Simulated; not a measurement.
# Bands by layer and vacuum level of trilayer GaS, part 3 of 4

How far below the vacuum do the levels of trilayer GaS lie, and where along the normal do they sit?

DFT, PBEsol, plane-wave PAW, default files, scalar-relativistic (the session's first sound run).

So far, gap on the k-mesh (eV): step 2 (the crystal that the slab is cut from) 1.46.

### 4. Layer-resolved bands, DOS and potential (continued)

Peaks of A(k,E) at the labelled points: for each region the eleven nearest the zero at most, each over 6 % of that point's highest, and the highest may be left out; weight and spread sum the levels within three half widths or 0.3 eV, so near peaks share levels. Peaks of the spectral function, the first 40 of 97 rows:

| point | weight on | E (eV) | A (1/eV) | weight near the peak | rms spread of levels (eV) |
| --- | --- | --- | --- | --- | --- |
| K | total | -4.96 | 6.777 | 3 | 0.086 |
| K | total | -4.46 | 6.879 | 3 | 0.087 |
| K | total | -2.98 | 8.3 | 3 | 0.05 |
| K | total | -2.4 | 6.497 | 3 | 0.102 |
| K | total | -1.8 | 7.599 | 3 | 0.071 |
| K | total | 1.78 | 3.853 | 2 | 0.121 |
| K | total | 2.02 | 4.18 | 3 | 0.202 |
| K | total | 2.26 | 3.863 | 2 | 0.126 |
| K | total | 3.36 | 8.469 | 3 | 0.041 |
| K | total | 4.46 | 8.833 | 4 | 0.093 |
| K | top | -4.86 | 1.115 | 0.636 | 0.157 |
| K | top | -4.48 | 1.379 | 0.593 | 0.081 |
| K | top | -2.92 | 1.063 | 0.372 | 0.048 |
| K | top | -2.36 | 1.525 | 0.676 | 0.087 |
| K | top | -2.24 | 1.431 | 0.676 | 0.087 |
| K | top | -1.92 | 1.194 | 0.456 | 0.067 |
| K | top | 1.8 | 0.446 | 0.33 | 0.109 |
| K | top | 2.02 | 0.886 | 0.49 | 0.174 |
| K | top | 2.26 | 0.647 | 0.398 | 0.123 |
| K | top | 3.38 | 1.311 | 0.495 | 0.049 |
| K | top | 4.48 | 1.335 | 0.642 | 0.097 |
| K | middle | -5.04 | 1.691 | 0.73 | 0.098 |
| K | middle | -4.86 | 1.345 | 1.039 | 0.189 |
| K | middle | -4.6 | 1.419 | 0.901 | 0.178 |
| K | middle | -4.4 | 1.328 | 0.651 | 0.103 |
| K | middle | -3.02 | 1.78 | 0.546 | 0.017 |
| K | middle | -2.46 | 1.38 | 0.475 | 0.054 |
| K | middle | -1.78 | 2.112 | 0.693 | 0.04 |
| K | middle | 1.78 | 1.245 | 0.38 | 0.036 |
| K | middle | 2.28 | 1.118 | 0.336 | 0.039 |
| K | middle | 3.36 | 1.952 | 0.611 | 0.015 |
| K | middle | 4.46 | 2.769 | 1.062 | 0.074 |
| Γ | total | -4.44 | 3.394 | 1 | 0 |
| Γ | total | -3.94 | 3.494 | 1 | 0 |
| Γ | total | -3.42 | 3.438 | 1 | 0 |
| Γ | total | -1.42 | 25.56 | 13 | 0.118 |
| Γ | total | -0.62 | 3.917 | 1 | 0 |
| Γ | total | 0 | 3.519 | 1 | 0 |
| Γ | total | 1.8 | 3.793 | 2 | 0.145 |
| Γ | total | 2.08 | 4.186 | 3 | 0.221 |

The DOS has structure finer than the step of the table below, so its rows give means over 1 eV, whole bins alone (the curve runs from -16.9 to 4.67 eV). Peaks (eV: height): total -14.6: 120; S 3p -6.5: 4.23, -4.2: 5.64, -2.4: 9.87, -0.8: 3.31; Ga 4p -6.5: 2.19, -4.1: 2.61, -2.9: 2.22, 2.4: 3.55; S 3s -15.0: 4.14, -12.2: 7.34, -6.5: 1.08; Ga 4s -7.3: 3.46, -6.5: 4.07, -4.4: 0.788, 3.2: 3.42.

The DOS by E, zero at the valence-band maximum; means over each step; values in states/eV/cell:

| E (eV) | total | S 3p | Ga 4p | S 3s | Ga 4s | Ga 3d |
| --- | --- | --- | --- | --- | --- | --- |
| -16 | 0 | 0 | 0 | 0 | 0 | 0 |
| -15 | 49.9 | 0.208 | 0.317 | 1.27 | 0.124 | 48.0 |
| -14 | 11.6 | 0.0506 | 0.217 | 0.763 | 0.312 | 10.2 |
| -13 | 5.23 | 0.102 | 0.969 | 2.87 | 0.528 | 0.745 |
| -12 | 5.29 | 0.0419 | 0.913 | 3.43 | 0.173 | 0.724 |
| -11 | 0 | 0 | 0 | 0 | 0 | 0 |
| -10 | 0 | 0 | 0 | 0 | 0 | 0 |
| -9 | 0 | 0 | 0 | 0 | 0 | 0 |
| -8 | 0.469 | 0.184 | 0.0269 | 0.00749 | 0.245 | 0.00206 |
| -7 | 5.88 | 2.09 | 0.718 | 0.431 | 2.56 | 0.0304 |
| -6 | 3.38 | 1.51 | 0.511 | 0.258 | 1.05 | 0.0179 |
| -5 | 1.97 | 1.11 | 0.363 | 0.142 | 0.317 | 0.0134 |
| -4 | 7.55 | 4.73 | 1.97 | 0.269 | 0.483 | 0.0440 |
| -3 | 9.51 | 7.12 | 1.86 | 0.167 | 0.219 | 0.0668 |
| -2 | 9.00 | 6.69 | 1.73 | 0.145 | 0.296 | 0.0612 |
| -1 | 3.59 | 2.25 | 0.903 | 0.0392 | 0.308 | 0.0171 |
| 0 | 0.674 | 0.483 | 0.119 | 0.00709 | 0.0480 | 0.00353 |
| 1 | 0.0208 | 0.00442 | 0.0106 | 0.00279 | 0.00133 | 0 |
| 2 | 4.23 | 1.21 | 1.72 | 0.309 | 0.597 | 0.0174 |
| 3 | 7.24 | 2.19 | 1.66 | 0.397 | 2.42 | 0.0125 |
| 4 | 5.14 | 0.819 | 2.60 | 0.299 | 0.434 | 0.00791 |

Simulated valence spectra by photon energy, shown to 13 eV, since a deeper line would dwarf them at some energies; the 100 % can be that line's tail at the edge; this run's widths, added to any smearing of the DOS itself: Gaussian 0.2 eV, Lorentzian 0.1 eV plus 0.05 an eV of depth. Table of intensity by binding energy, zero at the valence-band maximum; values in % of the maximum within 13 eV:

| binding energy (eV) | 21.2 eV | 60 eV | 1486.7 eV | 9251.7 eV |
| --- | --- | --- | --- | --- |
| -1 | 0.936 | 1.53 | 1.11 | 0.654 |
| 0 | 7.11 | 6.17 | 3.94 | 3.00 |
| 1 | 30.0 | 25.4 | 15.0 | 14.1 |
| 2 | 75.4 | 61.9 | 31.2 | 19.7 |
| 3 | 84.8 | 72.2 | 34.8 | 20.8 |
| 4 | 55.2 | 47.5 | 29.7 | 27.2 |
| 5 | 15.7 | 17.1 | 13.3 | 17.2 |
| 6 | 17.1 | 22.1 | 19.9 | 33.8 |
| 7 | 19.2 | 28.6 | 31.7 | 63.4 |
| 8 | 3.74 | 8.88 | 8.99 | 12.8 |
| 9 | 1.02 | 7.34 | 6.75 | 4.73 |
| 10 | 0.542 | 10.3 | 9.44 | 5.42 |
| 11 | 0.352 | 19.0 | 18.0 | 12.0 |
| 12 | - | 71.2 | 73.5 | 73.7 |

Maxima picked by a test of local sharpness, so broad peaks and shoulders can be missing; peaks within 0.45 eV of a curve's cut are left out. Valence peaks, by row:

| photon energy (eV) | binding energy (eV) | height (% of the maximum within 13 eV) | main shell | its share (%) |
| --- | --- | --- | --- | --- |
| 21.2 | 6.501 | 30.33 | S 3p | 86.93 |
| 21.2 | 2.401 | 100 | S 3p | 93.9 |
| 21.2 | 0.8514 | 32.32 | S 3p | 89.93 |
| 60 | 14.65 | 777.6 | Ga 3d | 98.12 |
| 60 | 6.551 | 40.81 | S 3p | 52.73 |
| 60 | 2.501 | 85.59 | S 3p | 92.2 |
| 60 | 0.8514 | 27.31 | S 3p | 87.91 |
| 1487 | 14.7 | 658.9 | Ga 3d | 97.24 |
| 1487 | 12.5 | 100 | S 3s | 53.15 |
| 1487 | 6.551 | 42.47 | Ga 4s | 48.32 |
| 1487 | 4.101 | 30 | S 3p | 45.38 |
| 1487 | 2.401 | 38.67 | S 3p | 67.32 |
| 1487 | 0.8514 | 15.59 | S 3p | 51.82 |
| 9252 | 14.75 | 88.86 | Ga 3d | 66.41 |
| 9252 | 12.4 | 100 | S 3s | 85.12 |
| 9252 | 6.601 | 80.9 | Ga 4s | 78.22 |
| 9252 | 4.251 | 27.99 | Ga 4s | 53.07 |
| 9252 | 2.901 | 21.09 | Ga 4s | 34.59 |
| 9252 | 2.301 | 20.87 | Ga 4s | 30.47 |

From the valence-band maximum. Planar mean, electrostatic potential against z:

z (Å), planar mean, electrostatic potential (eV) and a bar from the least value:
```
        0       5.65 ##############################
        1       5.65 ##############################
        2       5.65 ##############################
        3       5.65 ##############################
        4       5.65 ##############################
        5       5.64 ##############################
        6       5.50 ##############################
        7       2.17 #######################
        8      -7.65 ##
        9      -4.91 ########
       10       2.13 #######################
       11      -4.05 #########
       12      -8.49 
       13      -0.41 #################
       14       4.66 ############################
       15      -4.68 ########
       16      -7.17 ###
       17      -1.47 ###############
       18       0.05 ##################
       19      -6.25 #####
       20      -5.86 ######
       21       4.31 ###########################
       22       1.69 ######################
       23      -7.94 #
       24      -4.79 ########
       25       2.19 #######################
       26      -4.24 #########
       27      -8.26 
       28       0.18 ##################
       29       5.41 #############################
       30       5.64 ##############################
       31       5.65 ##############################
       32       5.65 ##############################
       33       5.65 ##############################
       34       5.65 ##############################
       35       5.65 ##############################
```

Shapes are the site's partial DOS without matrix elements, which overweights lines from ligand s bands. Table of intensity by emission energy less the core level's binding energy, zero at the valence-band maximum; read off at these points; 7 of 10 lines; values in % of the unpolarised maximum:

| emission energy less the core level's binding energy (eV) | S K-beta | S K-beta, E along x | S K-beta, E along y | S K-beta, E along z | S L2,3 | Ga K-beta valence | Ga K-beta valence, E along x |
| --- | --- | --- | --- | --- | --- | --- | --- |
| -16.0 | 0.771 | 0.739 | 0.739 | 0.834 | 6.28 | 10.4 | 11.2 |
| -15.0 | 1.90 | 1.83 | 1.83 | 2.02 | 29.9 | 17.9 | 19.1 |
| -14.0 | 1.69 | 1.78 | 1.78 | 1.51 | 29.1 | 27.1 | 28.8 |
| -13.0 | 1.70 | 1.86 | 1.86 | 1.39 | 69.8 | 38.6 | 43.5 |
| -12.0 | 1.42 | 1.54 | 1.54 | 1.18 | 75.1 | 35.2 | 41.8 |
| -11.0 | 1.27 | 1.41 | 1.41 | 1.01 | 10.2 | 20.4 | 23.2 |
| -10.0 | 1.70 | 1.94 | 1.94 | 1.23 | 3.68 | 14.1 | 14.3 |
| -9.0 | 2.92 | 3.49 | 3.49 | 1.77 | 2.10 | 14.3 | 12.5 |
| -8.0 | 8.09 | 10.5 | 10.5 | 3.27 | 2.09 | 21.1 | 15.7 |
| -7.0 | 22.9 | 29.3 | 29.3 | 10.1 | 10.1 | 36.5 | 22.9 |
| -6.0 | 23.2 | 29.3 | 29.3 | 11.0 | 6.74 | 44.8 | 31.1 |
| -5.0 | 26.7 | 29.5 | 29.5 | 21.1 | 4.73 | 58.4 | 52.7 |
| -4.0 | 60.3 | 57.6 | 57.6 | 65.9 | 7.77 | 89.3 | 86.6 |
| -3.0 | 89.9 | 85.4 | 85.4 | 99.1 | 5.39 | 100.0 | 99.5 |
| -2.7 | 98.3 | 90.0 | 90.0 | 115 | 5.28 | 99.1 | 96.6 |
| -2.5 | 99.8 | 88.1 | 88.1 | 123 | 5.67 | 97.5 | 92.3 |
| -2.4 | 99.0 | 86.1 | 86.1 | 125 | 6.00 | 96.5 | 89.5 |
| -2.0 | 82.8 | 74.6 | 74.6 | 99.3 | 4.14 | 90.4 | 74.7 |
| -1.0 | 37.7 | 23.0 | 23.0 | 67.1 | 1.43 | 62.2 | 36.6 |
| 0.0 | 13.2 | 6.28 | 6.28 | 27.1 | 0.470 | 31.3 | 17.5 |
| 1.0 | 3.89 | 2.83 | 2.83 | 6.02 | 0.201 | 15.3 | 9.76 |

Window up to 4.7 eV. Shell moments, by row:

| element | shell | occupied states an atom | centre of occupied part (eV) | rms width of occupied part (eV) | centre up to the window's top (eV) | rms width up to the window's top (eV) |
| --- | --- | --- | --- | --- | --- | --- |
| S | 3s | 1.634 | -11.82 | 3.099 | -10.25 | 5.466 |
| S | 3p | 4.427 | -3.482 | 2.148 | -2.51 | 3.083 |
| Ga | 4s | 1.111 | -6.985 | 3.401 | -3.457 | 5.543 |
| Ga | 4p | 1.771 | -5.585 | 4.326 | -1.916 | 5.602 |
| Ga | 3d | 9.986 | -14.59 | 0.8275 | -14.58 | 0.9461 |

Shapes are the site's partial DOS without matrix elements, which overweights lines from ligand s bands. Emission peaks, by row:

| line | energy (eV) | height (%) |
| --- | --- | --- |
| S K-beta | -6.501 | 27.65 |
| S K-beta | -2.501 | 100 |
| S K-beta, E along x | -6.501 | 34.64 |
| S K-beta, E along x | -2.701 | 90.16 |
| S K-beta, E along y | -6.501 | 34.64 |
| S K-beta, E along y | -2.701 | 90.16 |
| S K-beta, E along z | -6.551 | 13.71 |
| S K-beta, E along z | -2.401 | 125.1 |
| S K-beta, E along z | -0.9514 | 67.4 |
| S L2,3 | -14.95 | 30.52 |
| S L2,3 | -12.35 | 100 |
| S L2,3 | -6.601 | 15.84 |
| S L2,3 | -4.001 | 7.795 |
| S L2,3 | -2.301 | 6.169 |
| Ga K-beta valence | -12.65 | 40.12 |
| Ga K-beta valence | -3.001 | 100 |
| Ga K-beta valence, E along x | -12.55 | 46.64 |
| Ga K-beta valence, E along x | -3.051 | 99.67 |
| Ga K-beta valence, E along y | -12.55 | 46.64 |
| Ga K-beta valence, E along y | -3.051 | 99.67 |
| Ga K-beta valence, E along z | -13.1 | 28.82 |
| Ga K-beta valence, E along z | -6.401 | 75.5 |
| Ga K-beta valence, E along z | -1.601 | 127.7 |
| Ga L3-N1 | -13.15 | 22.39 |
| Ga L3-N1 | -6.751 | 100 |
| Ga L3-N1 | -1.601 | 20.59 |

The spectra weight each projected shell by its atomic cross section (Dirac–Hartree–Slater) and angular factor, for linear light with the analyser at 30° from the polarisation. Broadening, on top of any smearing of the DOS itself: a Gaussian of 0.2 eV and a Lorentzian of 0.1 eV plus 0.05 times the binding energy (full widths), Fermi edge at 77 K. Each atom is damped by exp[−depth/(λ cos θ)], θ = 30° from the normal, λ from the universal curve. Curves are cut 10 eV under the photon energy, above any shell that the free atom's threshold puts out of reach, or at the lower edge of the window: 11.2 eV at 21.2 eV, 17 eV at 60 eV, 17 eV at 1486.7 eV and 17 eV at 9251.7 eV. Dipole terms alone, which is rough above 3 keV; no background, satellites or final-state effects.

Share of each shell in the spectrum's area (%), by photon energy:

| shell | 21.2 eV | 60 eV | 1486.7 eV | 9251.7 eV |
| --- | --- | --- | --- | --- |
| S 3s | 0.0 | 8.1 | 11.4 | 42.5 |
| S 3p | 90.7 | 15.0 | 6.1 | 3.1 |
| Ga 4s | 0.2 | 1.5 | 4.6 | 33.6 |
| Ga 4p | 9.1 | 0.2 | 2.3 | 3.9 |
| Ga 3d | 0.0 | 75.2 | 75.6 | 16.9 |

Cross sections used, in Mb an electron:

| shell | 21.2 eV | 60 eV | 1486.7 eV | 9251.7 eV |
| --- | --- | --- | --- | --- |
| S 3s | - | 0.19 | 9.8e-4 | 1.0e-5 |
| S 3p | 1.1 | 0.18 | 2.5e-4 | 5.0e-7 |
| Ga 4s | 0.0091 | 0.060 | 5.8e-4 | 1.2e-5 |
| Ga 4p | 0.35 | 0.013 | 2.1e-4 | 1.3e-6 |
| Ga 3d | - | 0.76 | 0.0015 | 1.2e-6 |

Regions along c: top from 25.1 to 31.3 Å, middle from 15.3 to 19.9 Å.

States with weight above 0.08 nearest the zero at K of the zone, within the window kept, -7.2 to 5.0 eV (levels that the program groups as degenerate share a row):

| E (eV) | weight, total | weight, top | weight, middle |
| --- | --- | --- | --- |
| -2.90 | 1.00 | 0.21 | 0.01 |
| -2.48 | 1.00 | 0.07 | 0.31 |
| -2.38 | 1.00 | 0.32 | 0.16 |
| -2.23 | 1.00 | 0.29 | 0.01 |
| -1.94 | 1.00 | 0.24 | 0.04 |
| -1.81 | 1.00 | 0.18 | 0.13 |
| -1.77 | 1.00 | 0.04 | 0.52 |
| 1.78 | 1.00 | 0.09 | 0.37 |
| 2.02 | 1.00 | 0.24 | 0.01 |
| 2.27 | 1.00 | 0.16 | 0.33 |

States with weight above 0.08 nearest the zero at Γ of the zone, within the window kept, -7.2 to 5.0 eV (levels that the program groups as degenerate share a row):

| E (eV) | weight, total | weight, top | weight, middle |
| --- | --- | --- | --- |
| -1.62 | 2.00 | 0.03 | 0.75 |
| -1.57 | 2.00 | 0.09 | 0.33 |
| -1.48 | 2.00 | 0.41 | 0.38 |
| -1.44 | 2.00 | 0.65 | 0.41 |
| -1.39 | 2.00 | 0.56 | 0.11 |
| -1.37 | 2.00 | 0.26 | 0.47 |
| -1.18 | 1.00 | 0.14 | 0.28 |
| -0.61 | 1.00 | 0.24 | 0.04 |
| 0.00 | 1.00 | 0.14 | 0.29 |
| 1.79 | 1.00 | 0.17 | 0.30 |

States with weight above 0.08 nearest the zero at M of the zone, within the window kept, -7.2 to 5.0 eV (levels that the program groups as degenerate share a row):

| E (eV) | weight, total | weight, top | weight, middle |
| --- | --- | --- | --- |
| -2.30 | 1.00 | 0.08 | 0.20 |
| -2.12 | 1.00 | 0.17 | 0.30 |
| -1.85 | 1.00 | 0.27 | 0.03 |
| -1.61 | 1.00 | 0.13 | 0.32 |
| 1.58 | 1.00 | 0.11 | 0.43 |
| 1.74 | 1.00 | 0.12 | 0.12 |
| 1.89 | 1.00 | 0.24 | 0.21 |
| 1.97 | 1.00 | 0.10 | 0.31 |
| 2.16 | 1.00 | 0.30 | 0.07 |
| 2.40 | 1.00 | 0.14 | 0.33 |

The largest force component on a free atom is 0.065 eV/Å. The relaxation held a dispersion term that this run leaves out, so the two needn't agree; the term doesn't enter the levels.

Cost of the run (SCF, states at listed k-points, fields at the nuclei and DOS, PBEsol, GaS, 12 atoms, k-mesh 12×12×1, cutoff 420 eV): 20 s of wall time on 4 threads of Intel Xeon 6975P-C (Granite Rapids), shared host.

(Continued in part 4 of 4.)

[Logs are printed without paths, hosts, clocks, repeated set-up lines and the standing remarks that a program may print on its own settings, such as how far it seeks lower states.]

[Hosts, paths, dates, database ids (printed as entryN), source tags and the programs' standing remarks are cut or masked in the printed files.]

[Maps of the electrostatic potential energy from the program leave out the sawtooth potential of an applied field or a dipole correction, so their vacuum need not be flat; work functions include it.]
